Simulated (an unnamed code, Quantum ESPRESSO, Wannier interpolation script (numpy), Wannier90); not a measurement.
# CrTe in the unnamed code and in Quantum ESPRESSO with Wannier90, part 2 of 2

Aim: run one cell of CrTe through two programs and see how far the Hall conductivities agree.

unnamed code, and Quantum ESPRESSO with Wannier90; PBE, plane waves, spinors with spin–orbit coupling; Wannier interpolation.

So far. Step 4 (Sums over the zone): On the meshes from coarse to fine the spin Hall component x:yz at 300 K reads -108, -130 and -126 (hbar/e) S/cm. The last step changes it by about 3 %. Step 5 (SCF on spinors, Quantum ESPRESSO): The run ends ferromagnetic, in the typed pattern.

### 6. States on the Wannier mesh

Level of this step: PBE plane-wave DFT on spinors with spin-orbit coupling, PseudoDojo norm-conserving fully relativistic potentials (Quantum ESPRESSO).

This interface needs every point of a uniform mesh, without symmetry, and many empty states for the outer window.

nscf.in

```
&control
  calculation = 'nscf', prefix = 'w', outdir = './tmp', pseudo_dir = './pseudo', verbosity = 'low'
/
&system
  ibrav = 0, nat = 4, ntyp = 2
  ecutwfc = 80
  occupations = 'smearing', smearing = 'fd', degauss = 0.003675
  nbnd = 98
  noncolin = .true., lspinorb = .true.
  starting_magnetization(1) = 0.321, angle1(1) = 90.0000, angle2(1) = 0.0000
  nosym = .true., noinv = .true.
/
&electrons
  conv_thr = 1e-09, mixing_beta = 0.4, mixing_mode = 'plain', electron_maxstep = 100, diago_full_acc = .true.
/
CELL_PARAMETERS angstrom
 3.98100000 0.00000000 0.00000000
 -1.99050000 3.44764713 0.00000000
 0.00000000 0.00000000 6.21100000
ATOMIC_SPECIES
 Cr 1.0 Cr.upf
 Te 1.0 Te.upf
ATOMIC_POSITIONS crystal
 Cr 0.00000000 0.00000000 0.00000000
 Cr 0.00000000 0.00000000 0.50000000
 Te 0.33333333 0.66666667 0.25000000
 Te 0.66666667 0.33333333 0.75000000
K_POINTS crystal
48
 0.0000000000 0.0000000000 0.0000000000 0.02083333
 0.0000000000 0.0000000000 0.3333333333 0.02083333
 0.0000000000 0.0000000000 0.6666666667 0.02083333
 ... (the rest of the uniform mesh)
```

Started as:

```bash
$ OMP_NUM_THREADS=1 mpirun -n 4 pw.x -nk 4 -in nscf.in > nscf.out
```

The log of the run:

```text
[excerpt: banner, timings and solver notes left out]
[banner, memory and clock lines left out]
     bravais-lattice index     =            0
     lattice parameter (alat)  =       7.5230  a.u.
     unit-cell volume          =     575.2718 (a.u.)^3
     number of atoms/cell      =            4
     number of atomic types    =            2
     number of electrons       =        60.00
     number of Kohn-Sham states=           98
     kinetic-energy cutoff     =      80.0000  Ry
     charge density cutoff     =     320.0000  Ry
[...]
15.1612  15.3890  15.5551  15.7066  15.9559  16.2204  16.7648  17.1428
    17.2945  17.4216  18.4575  18.6812  19.1338  19.2541  19.9945  20.1260
    20.2309  20.6405  20.8932  21.2388  21.4645  22.0835  22.3634  22.7782
    24.1554  24.7473  25.7725  26.1494  26.1986  26.4784  26.9979  27.0299
    27.6526  27.8861
     the Fermi energy is    13.7460 ev
     (compare with:    13.6890 eV, computed in scf)
     XML data file, pseudopotentials, collected wavefunctions
```

### 7. Overlaps, projections and spin matrices

Overlaps between neighbouring points give spreads and the position operator; the spin matrices serve the spin current.

pw2wan.in

```
&inputpp
  outdir = './tmp', prefix = 'w', seedname = 'w'
  write_mmn = .true., write_amn = .true., write_spn = .true., spn_formatted = .true.
/
```

Started as:

```bash
$ OMP_NUM_THREADS=1 mpirun -n 4 pw2wannier90.x -in pw2wan.in > pw2wannier90.out
```

The log of the run:

```text
[excerpt: banner, timings and solver notes left out]
[banner, memory and clock lines left out]
     Reading nscf_save data
     ./tmp/w.save/
     IMPORTANT: XC functional enforced from input :
     Exchange-correlation= PBE
                           (   1   4   3   4   0   0   0)
     Any further DFT definition will be discarded
     Please, verify this is what you really want
     Reading collected, re-writing distributed wavefunctions
      Spin CASE ( non-collinear )
  Wannier mode is: standalone
  -----------------
  *** Reading nnkp
  -----------------
[...]
0.000000    0.000000    0.000000  2  1  1    1.000000
[... cut ...]
  *** Compute  A projections
  Number of local k points =       48
  AMN calculated
  ---------------
  *** Compute  M
  ---------------
  Number of local k points =       48
  MMN calculated
  ------------------
  *** Compute  Spin
  ------------------
  Number of local k points =       48
  SPIN calculated
  *** Orbital terms are not computed
  *** SHC terms are not computed
  ----------------
  *** Write bands
  ----------------
  *** Plot info is not printed
  *** Parity info is not printed
  ------------
  *** Stop pp
  ------------
     Internal routines:
     Internal routines:
```

### 8. Wannier90

The subspace is chosen for smoothness across the zone with the frozen states kept; with no localisation steps the functions are the projections of the trial orbitals on that subspace.

w.win

```
num_wann = 40
num_bands = 62
exclude_bands = 1-36
dis_win_max = 23.73
dis_froz_max = 16.69
dis_num_iter = 40
dis_conv_tol = 1e-7
dis_mix_ratio = 0.8
num_iter = 0
conv_tol = 1e-6
conv_window = 4
num_print_cycles = 50
guiding_centres = true
spinors = true
spn_formatted = true
write_u_matrices = true
begin projections
f=0.000000,0.000000,0.000000:s;d
f=0.000000,0.000000,0.500000:s;d
f=0.333333,0.666667,0.250000:s;p
f=0.666667,0.333333,0.750000:s;p
end projections
begin unit_cell_cart
ang
 3.98100000 0.00000000 0.00000000
 -1.99050000 3.44764713 0.00000000
 0.00000000 0.00000000 6.21100000
end unit_cell_cart
begin atoms_frac
Cr 0.00000000 0.00000000 0.00000000
Cr 0.00000000 0.00000000 0.50000000
Te 0.33333333 0.66666667 0.25000000
Te 0.66666667 0.33333333 0.75000000
end atoms_frac
mp_grid = 4 4 3
begin kpoints
 0.0000000000 0.0000000000 0.0000000000
 0.0000000000 0.0000000000 0.3333333333
 0.0000000000 0.0000000000 0.6666666667
 ... (the rest of the uniform mesh)
end kpoints
```

Started as:

```bash
$ OMP_NUM_THREADS=1 mpirun -n 4 wannier90.x w > wannier90.out
```

The log of the run:

```text
[excerpt: banners, tables of k-points and intermediate centres left out]
                                    SYSTEM
                                    ------
                              Lattice Vectors (Ang)
                    a_1     3.981000   0.000000   0.000000
                    a_2    -1.990500   3.447647   0.000000
                    a_3     0.000000   0.000000   6.211000
                   Unit Cell Volume:      85.24649  (Ang^3)
                        Reciprocal-Space Vectors (Ang^-1)
                    b_1     1.578293   0.911228  -0.000000
[...]
 All done: wannier90 exiting
```

Wannier90's subspace iteration was stopped at its cap, which is common practice; the check of the interpolation is the first test of the model.

Read from the output:

```
gauge-invariant spread : 59.08 Å²
diagonal spread        : 1.363 Å²
off-diagonal spread    : 30.26 Å²
total spread           : 90.71 Å²
```

Interpolated by postw90 (geninterp) along a path through the zone, the model misses the run's bands near the Fermi energy by 46 meV r.m.s. (265 meV at most).

### 9. Interpolation on dense meshes

The same sums are made on Wannier90's model.

A script takes Wannier90's subspace and gauge as they are, with no iterations of its own, and reads the exact spin matrices. Pairs of states closer than 0.02 eV are damped in the spin and orbital sums (the key broadening serves the optics alone). Meshes are rounded to multiples of the Wannier mesh, and the results are averaged over the point group, which imposes its zeros and equalities. Vectors are given as (σ_yz, σ_zx, σ_xy). The axis is that of the majority spin, which the programs print as a positive magnetization (up less down electrons); the magnetic moment of electrons points against their spin, so papers that count along it give the other sign.

berry.in

```
seed = w
model = wannier90
reduce_mesh = true
fermi_energy = 13.68900
temperature = 300
threads = 4
electrons = 24
moments = 3.498 0.000 -0.000  3.498 0.000 -0.000  -0.080 -0.000 0.000  -0.080 -0.000 0.000
meshes = 24 24 18  56 56 42  84 84 63
outer_window = -0.24 23.73
frozen_window = -0.24 16.69
broadening = 0.1
plane = -0.0 -0.5 -0.5  0 1 0  0 0 1
plane_points = 61
node_window = 0.2
node_mesh = 10
```

Started as:

```bash
$ python berry.py berry.in
```

The log of the run:

```text
Wannier interpolation of Berry-phase quantities

 bands 62, functions 40, k-points 48 (4 4 3), neighbours 8
 states in the outer window: 49 to 60; frozen: 34 to 37
 subspace: Omega_I = 59.0791 A^2 [...]; least singular value of the projections 2.20e-12; [...]; share on the trial orbitals 0.9497
 total spread 90.7052 A^2
   n      centre (A)                     spread (A^2)
   1   -0.0092    0.0293   -0.1526     6.3116
   2    0.0100    0.0196   -0.0309     6.3412
   3    0.0002    0.0000   -0.0148     1.2620
   4   -0.0002    0.0000   -0.0148     1.2617
   5    0.0002   -0.0003   -0.0013     1.0988
   6   -0.0002   -0.0003   -0.0013     1.0989
[...]
sums are averaged over 8 operations of the point group (4 with time reversal)
 Fermi level of the model for 24 electrons at 300 K: 13.6982 eV (+9 meV from the typed one)
 model ready after 13 s

 anomalous Hall conductivity at the Fermi level (S/cm)
   mesh            T = 0: yz          zx          xy    |  T: yz          zx          xy       seconds   points summed
   24   24   18        263.9         0.0         0.0  |       320.6         0.0         0.0      10.1     10368
   56   56   42        259.7         0.0         0.0  |       358.1         0.0         0.0      21.4     21888
   84   84   63        301.8         0.0         0.0  |       305.3         0.0         0.0      60.9     63888
 mesh 24 24 18: spin Hall z:xy x:yz y:zx     249.3    -102.2     178.2; orbital     691.3     600.9    1027.4; Nernst  -1.571   0.000   0.000
 mesh 56 56 42: spin Hall z:xy x:yz y:zx     279.3     -90.5     176.2; orbital     672.7     636.7    1014.1; Nernst  -0.044   0.000   0.000
 mesh 84 84 63: spin Hall z:xy x:yz y:zx     269.4     -91.5     178.2; orbital     675.1     636.5    1025.0; Nernst  -1.098   0.000   0.000
 largest part removed by the averaging on the shifted mesh 24 24 18 (noise of model and mesh): ahc 80, shc 40, ohc 36

 at the Fermi level, T = 300 K: states below 24.000, density of states 2.309 /eV a cell
 anomalous Nernst conductivity yz zx xy (A/(m K)):    -1.098     0.000     0.000
 plasma energies xx yy zz (eV):    3.724    3.714    4.727
 spin moment of the model (muB):    7.446    0.000    0.000
 orbital moment about the atoms (muB):   0.0306   0.0000   0.0000
 spin Hall conductivity ((hbar/e) S/cm); rows current, columns field
   x         0.0        0.0        0.0
             0.0        0.0      -91.5
             0.0      151.9        0.0
   y         0.0        0.0      -87.5
             0.0        0.0        0.0
           178.2        0.0        0.0
   z         0.0      269.4        0.0
          -340.1        0.0        0.0
             0.0        0.0        0.0
 orbital (atom-centred) Hall conductivity ((hbar/e) S/cm); rows current, columns field
   x         0.0        0.0        0.0
             0.0        0.0      636.5
             0.0     -995.0        0.0
   y         0.0        0.0     -578.3
             0.0        0.0        0.0
          1025.0        0.0        0.0
   z         0.0      675.1        0.0
          -679.8        0.0        0.0
             0.0        0.0        0.0
[...]
curvature map on 61 x 61 points: largest |Omega| x y z (A^2)      360.4     8559.8    37111.7

 touching points of neighbouring bands within 0.2 eV: 25 found (7 s; the search isn't exhaustive)
    k (fractional)              lower band  E-EF (eV)  Chern number
  -0.4912   0.1161  -0.2972       24       0.149 line or unresolved
   0.3413   0.3263  -0.0082       25      -0.021 line or unresolved
   0.0831  -0.4453  -0.2927       24      -0.015 line or unresolved
  -0.3667   0.4638   0.2813       24       0.038 line or unresolved
   0.4129  -0.4085  -0.3894       24      -0.015 line or unresolved
  -0.0283   0.1419   0.1180       24      -0.038 line or unresolved
   0.0707  -0.4781   0.3792       24       0.099 line or unresolved
  -0.4031   0.3980  -0.3358       24      -0.153 line or unresolved
  -0.3030  -0.3053   0.0022       25       0.006       +1
  -0.0166   0.2761  -0.1669       24      -0.185       +1
  -0.1007  -0.3647   0.2356       24      -0.036 line or unresolved
   0.0044  -0.2480  -0.1734       24      -0.135       -1
   0.4923   0.0835   0.3583       24       0.093       -1
   0.0648   0.3638   0.3969       24       0.101 line or unresolved
   0.4984  -0.3782   0.2887       24       0.155 line or unresolved
  -0.4896  -0.4052   0.3234       24       0.125 line or unresolved
   0.0007   0.2499  -0.4096       24       0.057 line or unresolved
   0.0449   0.3662   0.2667       24      -0.199 line or unresolved
  -0.4540   0.0904   0.3446       24       0.121 line or unresolved
   0.0093  -0.2097  -0.1793       24      -0.034       +1
   0.4906  -0.3915  -0.1662       24      -0.113 line or unresolved
   0.0121  -0.4180  -0.4466       24       0.128       -1
  -0.0010   0.2343   0.4000       24       0.081 line or unresolved
  -0.0918  -0.4307  -0.3462       24       0.096 line or unresolved
   0.3416   0.4073   0.0009       24      -0.066       -1

 done after 120 s
```

It took 2 min on 4 threads; peak memory 0.4 GiB; 7.2 min of CPU time.

The model follows the run's bands within 1.5 eV of the Fermi energy to 46 meV r.m.s. and 265 meV at worst, inside the 50 and 400 meV that were set as limits.

On the meshes from coarse to fine the Hall conductivity along the spin axis at 300 K reads 321, 358 and 305 S/cm. The last step changes it by about 17 %, so the sum is not converged.

On the meshes from coarse to fine the spin Hall component x:yz at 300 K reads -102, -90 and -92 (hbar/e) S/cm. The last step changes it by about 1 %.

### 10. The two chains compared

Potentials: norm-conserving in the unnamed code, norm-conserving in Quantum ESPRESSO (PseudoDojo in both, but not the same files for Te). Cutoffs 1020 and 1088.5 eV, self-consistent meshes 6×6×4 and 6×6×4, smearing 0.05 and 0.05 eV.

```
                                              quantity  unnamed  Quantum ESPRESSO
          Hall conductivity along the spin axis (S/cm)      260               305
                spin Hall conductivity ((hbar/e) S/cm)     -126               -92
miss along the path near the Fermi energy, r.m.s. (eV)  0.04998            0.0457
```

The runs together. The anomalous Hall conductivity by shift of the Fermi energy, zero at the neutral filling:

```
shift of the Fermi energy (eV)  unnamed (S/cm)  Quantum ESPRESSO (S/cm)
                         -1.50           -114                      -22
                         -1.40            3.7                     18.9
                         -1.35           -125                    -78.4
                         -1.25             24                      9.1
                         -1.20           77.9                     82.5
                         -1.10            103                      124
                         -1.00            114                      163
                         -0.95            150                      224
                         -0.85            307                      431
                         -0.75            398                      472
                         -0.70            432                      472
                         -0.60            534                      587
                         -0.55            532                      557
                         -0.45            230                      168
                         -0.35           -7.8                     -1.1
                         -0.30           18.8                     62.6
                         -0.20            134                      221
                         -0.10            123                      200
                         -0.05            169                      220
                          0.00            260                      305
                          0.05            332                      359
                          0.10            277                      256
                          0.20           37.4                     -0.1
                          0.30           -273                     -295
                          0.35           -340                     -496
                          0.45           -425                     -764
                          0.55           -628                     -950
                          0.60           -723                     -979
                          0.70           -820                     -920
                          0.75           -764                     -760
                          0.85           -383                     -285
                          0.95           -165                    -94.1
                          1.00            -60                    -64.7
                          1.10          -77.8                      4.6
                          1.20           34.2                      131
                          1.25            101                      216
                          1.35            242                      307
                          1.40            223                      244
                          1.50          -99.4                     -134
```

### 11. What came out

| Property | Result |
| --- | --- |
| Hall conductivity along the spin axis, the unnamed code | 260 S/cm |
| Hall conductivity along the spin axis, Quantum ESPRESSO | 305 S/cm |
| spin Hall conductivity, the unnamed code | -126 (hbar/e) S/cm |
| spin Hall conductivity, Quantum ESPRESSO | -92 (hbar/e) S/cm |

The Hall conductivities, 260 and 305, differ by 15 % of the larger, which lies inside the last mesh step of the sums (53), so no difference between the programs is shown. The spin Hall conductivities, -126 and -92, differ by 27 % of the larger, more than the last mesh step of either sum. The cause can lie in the models or in the self-consistent states themselves; these runs don't tell which. In doubt for the unnamed code: the Hall value (a trial orbital is missing at some k-point) and the spin Hall value (a trial orbital is missing at some k-point). A shift of the Fermi energy by ±0.1 eV moves the largest component of the unnamed-code model between 123 and 332 S/cm, so doping, disorder or another functional can change it much. In doubt for Quantum ESPRESSO: the Hall value (not converged in the mesh; a trial orbital is missing at some k-point) and the spin Hall value (a trial orbital is missing at some k-point). Over the scan the two curves (yz) lie furthest apart at a shift of 0.50 eV (-510 against -876), which is 37 % of the larger curve's peak. Both models are summed by one script on like meshes, so this tests the states and the Wannier functions, not the sum. The spin operators differ too: projected for the unnamed code, exact for Quantum ESPRESSO. postw90, at 0 K, on coarse meshes and at the typed Fermi energy, gives a Hall vector of (201, 0, -1) S/cm on 20×20×15; sums at 0 K on such meshes scatter, so these are rough checks. The self-consistent runs give net moments of 7.50 and 7.51 μB a cell. In the results only the spin Hall component with the spin along the moments is given; where spin–orbit splittings are small, it also hangs on the damping of close pairs (0.02 eV here). Only the intrinsic part is computed; wherever there are carriers, scattering adds side-jump and skew parts of either sign. The typed magnetic state was kept; it was not shown to be the lowest, and a real sample may order otherwise.

[Logs and program files are shortened in this print: banners, set-up blocks, solver, clock and traceback lines can be left out without a mark of their own.]

[Logs are printed without paths, hosts, clocks, repeated set-up lines and the standing remarks that a program may print on its own settings, such as how far it seeks lower states.]

[Hosts, paths, dates, database ids (printed as entryN), source tags and the programs' standing remarks are cut or masked in the printed files.]

[Where a cell is said to come from a database of computed structures, the database is the Materials Project.]

[Lattice constants of own cells that a recipe calls measured were typed without a cited source.]

[This study's Quantum ESPRESSO runs used version 7.5.]
